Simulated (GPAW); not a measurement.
# SnSe2: what the settings do to the optical spectrum

Settings are changed, step by step, from a base run on SnSe2.

Program: GPAW 26.7.0. Level of theory: DFT, RPBE, plane-wave PAW (GPAW data sets), scalar-relativistic, RPA, optical limit. Results are calculated unless marked as measured.

Most raw output is cut from this account.

### 1. Starting point

It takes space group P-3m1 (No. 164, trigonal). Conventional cell: a = 3.811 Å, b = 3.811 Å, c = 6.136 Å, α = 90.00°, β = 90.00°, γ = 120.00°. Nearest to Sn lie 6 Se at 2.68 Å. Nearest to Se lie 3 Sn at 2.68 Å. Farther neighbours and most contacts between anions are not listed.

Coordinates:

```cif
data_structure
_symmetry_space_group_name_H-M 'P-3m1'
_symmetry_Int_Tables_number 164
_cell_length_a 3.8110
_cell_length_b 3.8110
_cell_length_c 6.1360
_cell_angle_alpha 90.000
_cell_angle_beta 90.000
_cell_angle_gamma 120.000
_cell_volume 77.18
loop_
_atom_site_label
_atom_site_type_symbol
_atom_site_symmetry_multiplicity
_atom_site_Wyckoff_symbol
_atom_site_fract_x
_atom_site_fract_y
_atom_site_fract_z
_atom_site_occupancy
Sn1 Sn 1 a 0.00000 0.00000 0.00000 1
Se1 Se 2 d 0.66667 0.33333 0.75100 1
```

### 2. Ground state

The self-consistent density comes first; it also tells whether there is a gap, which decides the occupations and the need for a Drude term.

This step: DFT, RPBE, plane-wave PAW (GPAW data sets), scalar-relativistic, ground state (GPAW 26.7.0).

The input, gs.py:

```python
from ase import Atoms
from ase.dft.bandgap import bandgap
from gpaw import GPAW, PW, FermiDirac

atoms = Atoms(['Sn', 'Se', 'Se'],
              cell=[[3.81100000, 0.00000000, 0.00000000],
                    [-1.90550000, 3.30042281, 0.00000000],
                    [0.00000000, 0.00000000, 6.13600000]],
              scaled_positions=[[0.00000000, 0.00000000, 0.00000000],
                                [0.66666667, 0.33333333, 0.75100000],
                                [0.33333333, 0.66666667, 0.24900000]],
              pbc=[True, True, True])
atoms.calc = GPAW(mode=PW(450), xc='RPBE', kpts={'size': (7, 7, 4), 'gamma': True},
                  occupations=FermiDirac(0.05), maxiter=150, txt='gs.txt')
print('energy (eV)', atoms.get_potential_energy())
print('Fermi level (eV)', atoms.calc.get_fermi_level())
print('valence electrons', atoms.calc.get_number_of_electrons())
print('gap (eV)', bandgap(atoms.calc, output=None)[0])
print('direct gap (eV)', bandgap(atoms.calc, direct=True, output=None)[0])
atoms.calc.write('gs.gpw')
```

The run is started by

```
OMP_NUM_THREADS=1 python gs.py
```

Wall time 20 s (1 thread of Arm Neoverse V2, shared host); peak memory 0.18 GiB.

Numbers from this step:

```
energy                 : -10.86 eV
Fermi energy           : 5.688 eV
gap on the k-mesh      : 0.8953 eV
direct gap on the mesh : 1.235 eV
electrons              : 26
```

There is a gap, 0.90 eV on this mesh (points off the mesh can give less), so no carriers' term is needed.

### 3. Bands for the response

At the fixed density, many empty bands are solved on the mesh of the response, since the spectrum sums over them.

This step: DFT, RPBE, plane-wave PAW (GPAW data sets), scalar-relativistic, bands at fixed density (GPAW 26.7.0).

The input, nscf.py:

```python
from ase.dft.bandgap import bandgap
from gpaw import GPAW, FermiDirac

calc = GPAW('gs.gpw').fixed_density(kpts={'size': (12, 12, 6), 'gamma': True}, nbands=57, convergence={'bands': 51},
                                    occupations=FermiDirac(0.001), txt='nscf.txt')
print('gap (eV)', bandgap(calc, output=None)[0])
print('direct gap (eV)', bandgap(calc, direct=True, output=None)[0])
print('top band over the Fermi level (eV)', min(calc.get_eigenvalues(kpt=k)[50] for k in range(len(calc.get_ibz_k_points()))) - calc.get_fermi_level())
calc.write('full.gpw', mode='all')
```

The run is started by

```
OMP_NUM_THREADS=1 python nscf.py
```

The job ended after 6.8 min (1 thread; peak memory 0.62 GiB).

Numbers from this step:

- gap on the k-mesh: 0.8129 eV

### 4. Dielectric function, RPA

Transitions between filled and empty bands, summed over the zone, give the optical response, so mesh, band count and broadening shape it.

The induced potential is part of this response.

This step: DFT, RPBE, plane-wave PAW (GPAW data sets), scalar-relativistic, RPA, optical limit (GPAW 26.7.0).

The input, df.py:

```python
from gpaw.response.df import DielectricFunction

df = DielectricFunction('full.gpw', frequencies={'type': 'nonlinear', 'domega0': 0.03, 'omega2': 8},
                        ecut=80,
                        eta=0.1,
                        nbands=51,
                        txt='df.txt')
for direction in ['x', 'z']:
    df.get_dielectric_function(xc='RPA', direction=direction, filename=f'df_{direction}.csv')
```

The run is started by

```
OMP_NUM_THREADS=1 python df.py
```

The job ended after 60 s (1 thread; peak memory 0.66 GiB).

This step gave:

```
electronic dielectric constant ε∞, mean over x, y and z (by symmetry where fewer were run) : 9.101
centre of weight of the strongest loss peak in the window                                  : 17.54 eV
```

The Im ε has structure finer than the step of the table below, so its rows give means over 1 eV, whole bins alone (the curve runs from 0 to 29.1 eV). Peaks (eV: height): E ∥ x 3.6: 12.9, 4.3: 15.7, 5.0: 14.7; E ∥ z 1.8: 8.40, 2.1: 7.24, 5.5: 6.70, 9.6: 6.36.

Sum at mesh points, not converged in k; values under the direct gap are tails of Lorentzian lines. Table of Im ε by photon energy; means over each step:

| photon energy (eV) | E ∥ x | E ∥ z |
| --- | --- | --- |
| 1 | 0.470 | 0.840 |
| 2 | 3.95 | 6.57 |
| 3 | 6.62 | 2.50 |
| 4 | 12.4 | 1.65 |
| 5 | 12.3 | 4.39 |
| 6 | 8.30 | 5.32 |
| 7 | 5.27 | 4.48 |
| 8 | 2.95 | 3.43 |
| 9 | 3.27 | 5.24 |
| 10 | 2.11 | 5.36 |
| 11 | 1.55 | 3.96 |
| 12 | 1.12 | 2.47 |
| 13 | 0.911 | 1.39 |
| 14 | 0.826 | 0.966 |
| 15 | 0.705 | 0.778 |
| 16 | 0.515 | 0.601 |
| 17 | 0.379 | 0.478 |
| 18 | 0.325 | 0.383 |
| 19 | 0.332 | 0.292 |
| 20 | 0.297 | 0.254 |
| 21 | 0.285 | 0.219 |
| 22 | 0.232 | 0.192 |
| 23 | 0.216 | 0.183 |
| 24 | 0.190 | 0.196 |
| 25 | 0.211 | 0.238 |
| 26 | 0.257 | 0.289 |
| 27 | 0.304 | 0.317 |
| 28 | 0.256 | 0.283 |

### 5. Fewer bands

Against step 4, at the same geometry, the band count changes.

How many empty bands does the window need?

df.py, as its differences from that of step 4:

```diff
@@ -5,5 +5,5 @@
                         eta=0.1,
-                        nbands=51,
+                        nbands=25,
                         txt='df.txt')
-for direction in ['x', 'z']:
+for direction in ['x']:
     df.get_dielectric_function(xc='RPA', direction=direction, filename=f'df_{direction}.csv')
```

The run is started by

```
OMP_NUM_THREADS=1 python df.py
```

The job ended after 29 s (1 thread; peak memory 0.61 GiB).

Numbers from this step:

- electronic dielectric constant ε∞ along x: 9.736

The runs together. Table of Im ε by photon energy; read off at these points:

| photon energy (eV) | base run | fewer bands |
| --- | --- | --- |
| 0.0 | 0 | 0 |
| 1.0 | 0.253 | 0.251 |
| 2.0 | 4.64 | 4.62 |
| 3.0 | 5.70 | 5.59 |
| 3.6 | 12.5 | 12.2 |
| 4.0 | 10.4 | 10.2 |
| 4.3 | 15.6 | 15.4 |
| 5.0 | 14.5 | 14.2 |
| 6.0 | 9.05 | 8.85 |
| 7.0 | 5.33 | 5.58 |
| 8.0 | 2.75 | 2.79 |
| 9.0 | 3.06 | 3.08 |
| 10.0 | 2.17 | 2.27 |
| 11.0 | 1.44 | - |
| 12.0 | 1.07 | - |
| 13.0 | 0.843 | - |
| 14.0 | 0.777 | - |
| 15.0 | 0.724 | - |
| 16.0 | 0.497 | - |
| 17.0 | 0.385 | - |
| 18.0 | 0.325 | - |
| 19.0 | 0.346 | - |
| 20.0 | 0.296 | - |
| 21.0 | 0.294 | - |
| 22.0 | 0.229 | - |
| 23.0 | 0.221 | - |
| 24.0 | 0.184 | - |
| 25.0 | 0.207 | - |
| 26.0 | 0.263 | - |
| 27.0 | 0.314 | - |
| 28.0 | 0.255 | - |
| 29.0 | 0.150 | - |

ε∞ along x goes from 9.83 to 9.74, at about the same cost with the bands' step included (this step alone took 29 s, against 60 s). The two runs hold different numbers of directions, so their times don't compare closely.

### 6. Another setting tried

In this try the input is made faulty on purpose, to show what that does.

df.py, as its differences from that of step 5:

```diff
@@ -5,3 +5,3 @@
                         eta=0.1,
-                        nbands=25,
+                        nbands=14,
                         txt='df.txt')
```

The run is started by

```
OMP_NUM_THREADS=1 python df.py
```

Run time: 15 s. Hardware: 1 thread; peak memory 0.55 GiB.

The run finished. A setting was moved off its sound value on purpose, so it serves as a test and not as the result.

The fault put into the input: too few bands in the response.

The cure is to go back to the base run's input.

ε∞ along x goes from 9.83 to 5.89 and another loss peak is now the strongest, at 9.15 eV against 17.5 eV before, at about the same cost with the bands' step included (this step alone took 15 s, against 60 s).

The runs together. The Im ε by photon energy; read off at these points:

| photon energy (eV) | sound run | this run |
| --- | --- | --- |
| 0.0 | 0 | 0 |
| 1.0 | 0.253 | 0.225 |
| 2.0 | 4.64 | 4.59 |
| 3.0 | 5.70 | 5.52 |
| 3.6 | 12.5 | 10.2 |
| 4.0 | 10.4 | 8.04 |
| 4.3 | 15.6 | 9.23 |
| 5.0 | 14.5 | 2.66 |
| 6.0 | 9.05 | 2.67 |
| 7.0 | 5.33 | 0.261 |
| 8.0 | 2.75 | 0.157 |
| 9.0 | 3.06 | 0.0507 |
| 10.0 | 2.17 | 0.0217 |
| 11.0 | 1.44 | 0.0147 |
| 12.0 | 1.07 | 0.0118 |
| 13.0 | 0.843 | 0.0306 |
| 14.0 | 0.777 | 0.109 |
| 15.0 | 0.724 | 0.0858 |
| 16.0 | 0.497 | 0.0653 |
| 17.0 | 0.385 | 0.00567 |
| 18.0 | 0.325 | 0.00340 |
| 19.0 | 0.346 | 0.00258 |
| 20.0 | 0.296 | 0.00211 |
| 21.0 | 0.294 | 0.00184 |
| 22.0 | 0.229 | 0.00230 |
| 23.0 | 0.221 | 0.0145 |
| 24.0 | 0.184 | 0.00357 |
| 25.0 | 0.207 | - |
| 26.0 | 0.263 | - |
| 27.0 | 0.314 | - |
| 28.0 | 0.255 | - |
| 29.0 | 0.150 | - |

### 7. Local-field cutoff, 15 eV

The size of the dielectric matrix is changed.

The input, df.py:

```python
from gpaw.response.df import DielectricFunction

df = DielectricFunction('full.gpw', frequencies={'type': 'nonlinear', 'domega0': 0.03, 'omega2': 8},
                        ecut=15,
                        eta=0.1,
                        nbands=51,
                        txt='df.txt')
for direction in ['z']:
    df.get_dielectric_function(xc='RPA', direction=direction, filename=f'df_{direction}.csv')
```

The run is started by

```
OMP_NUM_THREADS=1 python df.py
```

Wall time 50 s (1 thread); peak memory 0.27 GiB.

Read-outs, printed or worked out from the files:

```
centre of weight of the main loss peak, E along z : 18.72 eV
electronic dielectric constant ε∞ along z         : 8.299
```

The local-field cutoff is low, so local fields may not be converged.

The runs together. Im ε against photon energy; read off at these points:

| photon energy (eV) | base run | local-field cutoff, 15 eV |
| --- | --- | --- |
| 0.00 | 0 | 0 |
| 0.50 | 0.111 | 0.115 |
| 1.00 | 0.468 | 0.484 |
| 1.50 | 3.26 | 3.38 |
| 1.77 | 8.38 | 8.62 |
| 2.00 | 6.39 | 6.63 |
| 2.13 | 7.24 | 7.49 |
| 2.50 | 5.18 | 5.38 |
| 3.00 | 2.24 | 2.44 |
| 3.50 | 1.43 | 1.59 |
| 4.00 | 1.28 | 1.41 |
| 4.50 | 2.13 | 2.34 |
| 5.00 | 4.88 | 5.59 |
| 5.50 | 6.63 | 7.67 |
| 6.00 | 5.27 | 6.98 |
| 6.50 | 4.43 | 5.91 |
| 6.87 | 5.02 | 6.40 |
| 7.00 | 4.49 | 5.56 |
| 7.50 | 4.51 | 4.98 |
| 8.00 | 3.25 | 4.01 |
| 8.50 | 3.43 | 5.29 |
| 9.00 | 5.59 | 7.86 |
| 9.22 | 5.94 | 8.36 |
| 9.50 | 6.20 | 7.98 |
| 9.62 | 6.35 | 7.59 |
| 10.00 | 5.17 | 6.35 |
| 10.50 | 4.31 | 4.23 |
| 11.00 | 3.71 | 3.36 |
| 11.50 | 3.38 | 2.68 |
| 12.00 | 2.46 | 1.70 |
| 12.50 | 1.76 | 1.42 |
| 13.00 | 1.35 | 1.13 |
| 13.50 | 1.10 | 0.945 |
| 14.00 | 0.895 | 0.761 |
| 14.50 | 0.889 | 0.650 |
| 15.00 | 0.836 | 0.584 |
| 15.50 | 0.638 | 0.448 |
| 16.00 | 0.613 | 0.409 |
| 16.50 | 0.524 | 0.360 |
| 17.00 | 0.480 | 0.341 |
| 17.50 | 0.442 | 0.312 |
| 18.00 | 0.371 | 0.275 |
| 18.50 | 0.311 | 0.229 |
| 19.00 | 0.310 | 0.229 |
| 19.50 | 0.272 | 0.212 |
| 20.00 | 0.255 | 0.183 |
| 20.50 | 0.242 | 0.180 |
| 21.00 | 0.214 | 0.159 |
| 21.50 | 0.203 | 0.155 |
| 22.00 | 0.185 | 0.133 |
| 22.50 | 0.193 | 0.139 |
| 23.00 | 0.179 | 0.124 |
| 23.50 | 0.189 | 0.142 |
| 24.00 | 0.192 | 0.122 |
| 24.50 | 0.199 | 0.135 |
| 25.00 | 0.240 | 0.146 |
| 25.50 | 0.266 | 0.199 |
| 26.00 | 0.303 | 0.241 |
| 26.50 | 0.280 | 0.238 |
| 27.00 | 0.340 | 0.297 |
| 27.50 | 0.303 | 0.244 |
| 28.00 | 0.290 | 0.205 |
| 28.50 | 0.233 | 0.148 |
| 29.00 | 0.167 | 0.0910 |

ε∞ along z goes from 7.64 to 8.30, at about the same cost with the bands' step included (this step alone took 50 s, against 60 s). The two runs hold different numbers of directions, so their times don't compare closely.

### 8. Tetrahedron sum

Tetrahedron integration interpolates energies linearly between mesh points.

The input, df.py:

```python
from gpaw.response.df import DielectricFunction

df = DielectricFunction('full.gpw', frequencies={'type': 'nonlinear', 'domega0': 0.03, 'omega2': 8},
                        ecut=80,
                        eta=0.1,
                        nbands=51,
                        integrationmode='tetrahedron integration',
                        txt='df.txt')
for direction in ['x']:
    df.get_dielectric_function(xc='RPA', direction=direction, filename=f'df_{direction}.csv')
```

The run is started by

```
OMP_NUM_THREADS=1 python df.py
```

It took 89 s on 1 thread; peak memory 0.66 GiB.

Read-outs, printed or worked out from the files:

| Item | Value |
| --- | --- |
| electronic dielectric constant ε∞ along x | 8.507 |
| centre of weight of the strongest loss peak in the window | 17.31 eV |

The tetrahedron sum gives smoother curves; where it departs from the point sum, at least one of the two isn't converged on this mesh.

The Im ε has structure finer than the step of the table below, so its rows give means over 1 eV, whole bins alone (the curve runs from 0 to 29.1 eV). Peaks (eV: height): base run 3.6: 12.9, 4.3: 15.7, 5.0: 14.7; tetrahedron sum 5.1: 11.5.

The runs together. Table of Im ε by photon energy; means over each step:

| photon energy (eV) | base run | tetrahedron sum |
| --- | --- | --- |
| 1 | 0.470 | 0.211 |
| 2 | 3.95 | 2.93 |
| 3 | 6.62 | 5.15 |
| 4 | 12.4 | 9.76 |
| 5 | 12.3 | 11.1 |
| 6 | 8.30 | 8.46 |
| 7 | 5.27 | 5.55 |
| 8 | 2.95 | 2.98 |
| 9 | 3.27 | 2.98 |
| 10 | 2.11 | 2.05 |
| 11 | 1.55 | 1.54 |
| 12 | 1.12 | 1.15 |
| 13 | 0.911 | 0.905 |
| 14 | 0.826 | 0.806 |
| 15 | 0.705 | 0.729 |
| 16 | 0.515 | 0.530 |
| 17 | 0.379 | 0.381 |
| 18 | 0.325 | 0.335 |
| 19 | 0.332 | 0.332 |
| 20 | 0.297 | 0.303 |
| 21 | 0.285 | 0.277 |
| 22 | 0.232 | 0.230 |
| 23 | 0.216 | 0.216 |
| 24 | 0.190 | 0.188 |
| 25 | 0.211 | 0.211 |
| 26 | 0.257 | 0.255 |
| 27 | 0.304 | 0.322 |
| 28 | 0.256 | 0.262 |

ε∞ along x goes from 9.83 to 8.51 and the centre of weight of the strongest loss peak goes from 17.5 to 17.3 eV, at about the same cost with the bands' step included (this step alone took 89 s, against 60 s). The two runs hold different numbers of directions, so their times don't compare closely.

### 9. Cost and result

Missteps, static runs and runs along another axis are left out of this table.

Times include the step that made the bands; memory is that of the last step alone.

Times are for 1 thread of Arm Neoverse V2, shared host. Results by setting:

| no. | run | electronic dielectric constant ε∞ along x | time | memory (GiB) |
| --- | --- | --- | --- | --- |
| 1 | dielectric function, RPA | 9.834 | 7.8 min | 0.66 |
| 2 | fewer bands | 9.736 | 7.3 min | 0.61 |
| 3 | tetrahedron sum | 8.507 | 8.3 min | 0.66 |

### 10. What came out

| Quantity | Value |
| --- | --- |
| electronic dielectric constant ε∞, mean over x, y and z (by symmetry where fewer were run) (RPA) | 9.10 |
| centre of weight of the strongest loss peak in the window, first axis | 17.5 eV |

In words: ε∞, missteps apart, moves most in “tetrahedron sum, E ∥ x” (-13 %) and “local-field cutoff, 15 eV, E ∥ z” (+9 %). It changes by under 1 % in “fewer bands, E ∥ x”. On the mesh the gap is 0.81 eV and the least direct gap 1.24 eV, so on this mesh the band edges lie at different points. Across the runs of step 9 the electronic dielectric constant ε∞ along x runs from 8.51 (tetrahedron sum) to 9.83 (dielectric function, RPA). Excitons and phonon-assisted transitions are missing; RPBE gaps are as a rule too small, which pulls the onset down and ε∞ up. Spin-orbit coupling is left out although heavy atoms are present. The curves end at 29 eV, about where the summed bands run out. In the base run the sum runs over mesh points 0.17 Å⁻¹ apart with no interpolation, so peaks are partly noise of the mesh; over so small a direct gap single mesh points weigh heavily, so ε∞, n and their changes from run to run can be far off.

[Machine, clock and banner lines and Python warnings are left out of the logs.]

[Logs are printed without paths, hosts, clocks, repeated set-up lines and the standing remarks that a program may print on its own settings, such as how far it seeks lower states.]

[Hosts, paths, dates, database ids (printed as entryN), source tags and the programs' standing remarks are cut or masked in the printed files.]
